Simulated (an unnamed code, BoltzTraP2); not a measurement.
# Carriers in CdS (Hawleyite), part 3 of 3

How do electrons and holes move in CdS (Hawleyite)? Find the band edges, their curvature and the transport coefficients against doping.

unnamed code; DFT LDA, scalar-relativistic, plane waves, PAW; PAW set soft_1.

So far, gap on the ground-state mesh (eV): step 2 (a first look on a coarse mesh) 0.862; step 3 (k-mesh 8×8×8, smearing width 0.02 eV) 0.864; step 5 (k-mesh 8×8×8, smearing width 0.01 eV, other band count) 0.864.

## Step 7: The same bands in BoltzTraP2

BoltzTraP2 reads the same dense bands, as an independent check.

This step: DFT LDA, scalar-relativistic, plane waves, PAW; PAW set soft_1; rigid bands, constant relaxation time (BoltzTraP2 26.3.1).

On the command line:

```console
btp2 -vv -n 4 interpolate -m 10 -e -0.1 -E 0.1 boltztrap.boltztrap
btp2 -vv -n 4 integrate interpolation.bt2 300:801:250
```

Numbers of over 12 decimals in the logs are rounded to 6 here.

What it wrote:

```text
[... loader messages cut ...]
INFO    │ successfully loaded a VASP calculation
INFO    │ Fermi energy: 0.259385
INFO    │ Number of independent second-order linear response tensors: 1
INFO    │ Nvalence (before BANDANA) = 26.0
INFO    │ BANDANA output
INFO    │ 10 0.077565 0.243505 True
INFO    │ 11 0.146270 0.243505 True
INFO    │ 12 0.161139 0.243505 True
INFO    │ 13 0.275260 0.435834 True
INFO    │ Nvalence (after BANDANA chops off low and high lying bands) = 6.0
INFO    │ there are 256 irreducible k points in the input
INFO    │ 2560 irreducible k points have been requested
INFO    │ 48 unique rotations
INFO    │ 122880 total k points in the sphere
INFO    │ 2934 irreducible k points have been generated
INFO    │ the interpolation took 1 s
INFO    │ about to save the results to <dir>
INFO    │ saving the results took 0.132 s
INFO    │ successfully loaded a BT2 calculation
INFO    │ Fermi energy: 0.259385
INFO    │ sucessfully loaded interpolation.bt2
INFO    │ rebuilding the bands took 0.818 s
INFO    │ computing the DOS took 0.548 s
INFO    │ smoothing the DOS took 0.000616 s
INFO    │ Temperatures: [300. 550. 800.]
INFO    │ Fermi level from DFT: 0.259385
INFO    │ Refined Fermi level: 0.259442
INFO    │ Intrinsic chemical potential for each T: [0.25944247 0.25944247 0.25944247]
INFO    │ Chemical potentials: [0.10113232 0.10160702 0.10208171 0.1025564  0.10303109 0.10350579
INFO    │  ...
INFO    │ computing the FD moments took 0.166 s
INFO    │ trace output file: interpolation.trace
INFO    │ conductivity/seebeck output file: interpolation.condtens
INFO    │ Hall coefficient output file: interpolation.halltens
INFO    │ JSON output file: interpolation.btj
```

Elapsed: 6 s, on 4 threads of Arm Neoverse V2, shared host; peak memory 0.64 GiB.

Resolved: 1.6 or more steps of the interpolation mesh to the thermal or Fermi wavevector, and some 400 points in the thermal shell; interpolated between the rows of .condtens and .halltens to the stated doping; x, y and z agree. Transport, by row:

| T (K) | doping (cm^-3, + holes) | mu - E_VBM (eV) | S x (uV/K) | sigma/tau x (1/(Ω m s)) | kappa_e/tau x (W/(m K s)) | R_H xyz, B along z (cm³/C) | resolved by the mesh |
| --- | --- | --- | --- | --- | --- | --- | --- |
| 300 | -1.00e21 | 2.178 | -8.6 | 5.75e19 | 4.44e14 | -0.00591 | yes |
| 300 | -3.00e20 | 1.676 | -15.1 | 2.78e19 | 1.87e14 | -0.0199 | yes |
| 300 | -1.00e20 | 1.357 | -20.1 | 1.24e19 | 9.19e13 | -0.0635 | no |
| 300 | -3.00e19 | 1.13 | -36.3 | 5.20e18 | 3.55e13 | -0.205 | no |
| 300 | -1.00e19 | 1.007 | -75 | 2.11e18 | 1.37e13 | -0.61 | no |
| 300 | -1.00e18 | 0.8799 | -210.3 | 2.30e17 | 1.53e12 | -6.63 | no |
| 300 | 1.00e18 | 0.113 | 601.9 | 3.45e16 | 1.88e11 | 7.34 | yes |
| 300 | 1.00e19 | 0.0525 | 404.2 | 3.46e17 | 1.89e12 | 0.733 | yes |
| 300 | 3.00e19 | 0.0218 | 311.1 | 1.04e18 | 5.71e12 | 0.243 | yes |
| 300 | 1.00e20 | -0.0167 | 211.9 | 3.51e18 | 1.96e13 | 0.0714 | yes |
| 300 | 3.00e20 | -0.0645 | 129.2 | 1.05e19 | 6.32e13 | 0.0228 | yes |
| 300 | 1.00e21 | -0.1571 | 66.3 | 3.35e19 | 2.27e14 | 0.00626 | yes |
| 550 | -1.00e21 | 2.174 | -16.6 | 5.85e19 | 7.90e14 | -0.0058 | yes |
| 550 | -3.00e20 | 1.67 | -26 | 2.69e19 | 3.59e14 | -0.0206 | yes |
| 550 | -1.00e20 | 1.351 | -41.4 | 1.24e19 | 1.65e14 | -0.0632 | yes |
| 550 | -3.00e19 | 1.12 | -72.2 | 4.99e18 | 6.16e13 | -0.21 | no |
| 550 | -1.00e19 | 0.9901 | -124.7 | 1.98e18 | 2.21e13 | -0.624 | no |
| 550 | -1.00e18 | 0.8327 | -293.6 | 2.18e17 | 2.27e12 | -6.38 | no |
| 550 | 1.00e18 | 0.2525 | 676.5 | 3.43e16 | 3.41e11 | 6.8 | yes |
| 550 | 1.00e19 | 0.1426 | 478.5 | 3.43e17 | 3.40e12 | 0.68 | yes |
| 550 | 3.00e19 | 0.089 | 384.5 | 1.03e18 | 1.02e13 | 0.226 | yes |
| 550 | 1.00e20 | 0.0266 | 282.9 | 3.43e18 | 3.47e13 | 0.0671 | yes |
| 550 | 3.00e20 | -0.0403 | 194.5 | 1.02e19 | 1.08e14 | 0.0218 | yes |
| 550 | 1.00e21 | -0.1461 | 111.9 | 3.30e19 | 3.81e14 | 0.00612 | yes |
| 800 | -1.00e21 | 2.167 | -24.6 | 5.83e19 | 1.14e15 | -0.0058 | yes |
| 800 | -3.00e20 | 1.662 | -37.9 | 2.67e19 | 5.15e14 | -0.0207 | yes |
| 800 | -1.00e20 | 1.339 | -60.1 | 1.22e19 | 2.29e14 | -0.0635 | yes |
| 800 | -3.00e19 | 1.104 | -103.1 | 4.79e18 | 8.21e13 | -0.213 | yes |
| 800 | -1.00e19 | 0.9634 | -167.2 | 1.84e18 | 2.89e13 | -0.636 | no |
| 800 | -1.00e18 | 0.768 | -345 | 2.01e17 | 3.30e12 | -6.37 | yes |
| 800 | 1.00e18 | 0.4075 | 673.1 | 3.49e16 | 2.57e12 | 4.72 | yes |
| 800 | 1.00e19 | 0.2486 | 526.3 | 3.35e17 | 5.10e12 | 0.643 | yes |
| 800 | 3.00e19 | 0.1716 | 432.5 | 1.00e18 | 1.48e13 | 0.214 | yes |
| 800 | 1.00e20 | 0.0842 | 330.2 | 3.34e18 | 4.94e13 | 0.0639 | yes |
| 800 | 3.00e20 | -0.0037 | 239.6 | 9.95e18 | 1.51e14 | 0.0209 | yes |
| 800 | 1.00e21 | -0.1274 | 149.5 | 3.23e19 | 5.24e14 | 0.00597 | yes |

Where its mesh resolves the carriers it lies within 2 µV/K of the own sums, in the mean over directions.

## Step 8: Summary of results

| Quantity | Value |
| --- | --- |
| gap | 0.864 eV, direct |
| valence-band maximum | Γ |
| conduction-band minimum | Γ |
| electron masses (mₑ) | 0.098, 0.098, 0.098 |
| hole masses along [100], from the top branch down (mₑ) | 0.747, 0.747, 0.103 |
| hole masses along [111], from the top branch down (mₑ) | 1.54, 1.54, 0.09 |
| Seebeck coefficient at 300 K, n-type 1e19 cm⁻³ (x, y, z) | -72, -72, -72 µV/K |
| Seebeck coefficient at 300 K, p-type 1e19 cm⁻³ (x, y, z) | 405, 405, 405 µV/K |

CdS (Hawleyite) has a direct gap of 0.86 eV at this level, from Γ to Γ, with conductivity masses of 0.098 mₑ (from the curvature) for electrons and 0.82 mₑ (thermal average) for holes. The conduction valley is nearly isotropic. It turns non-parabolic quickly (1.1 per eV), so the mass rises with filling. The valence top is 3-fold degenerate, so holes have several branches whose masses depend on direction. Spin–orbit coupling, left out here, would split a branch off, which lowers the hole density of states and the p-type Seebeck coefficient. At 1e20 cm⁻³ and 300 K the power factor over τ is larger for holes, by a factor of 25; equal relaxation times are assumed, which favours heavy bands. At low doping and high temperature, carriers excited across this gap cut the Seebeck coefficient and raise the Lorenz number. BoltzTraP2 and the finer own interpolation differ by 1 µV/K in the median over 8 shared points, 1 at most. In a two-band k·p picture mₑ/m* = 1 + E_P/E_g, which gives a Kane energy of 8 eV: the mass scales with the gap, so a level that opens the gap makes the electrons heavier. Between 1e17 and 1e18 cm⁻³ the Seebeck coefficient of holes falls by 198 µV/K, the (k/e) ln 10 = 198 µV/K a decade of a non-degenerate gas. Semilocal functionals usually give gaps that are too small, and light masses that are too light along with them. Spin–orbit coupling is left out, which can shift and split bands of the heavier elements. The cell is held at the given size, where this functional leaves a pressure of -2.4 GPa; gaps, masses and elastic constants belong to that cell. The PAW files were made for PBE, whichever functional acts on the valence electrons.

[Launcher and loader lines and one remark on files are left out of these logs.]

[Logs are printed without paths, hosts, clocks, repeated set-up lines and the standing remarks that a program may print on its own settings, such as how far it seeks lower states.]

[Hosts, paths, dates, database ids (printed as entryN), source tags and the programs' standing remarks are cut or masked in the printed files.]
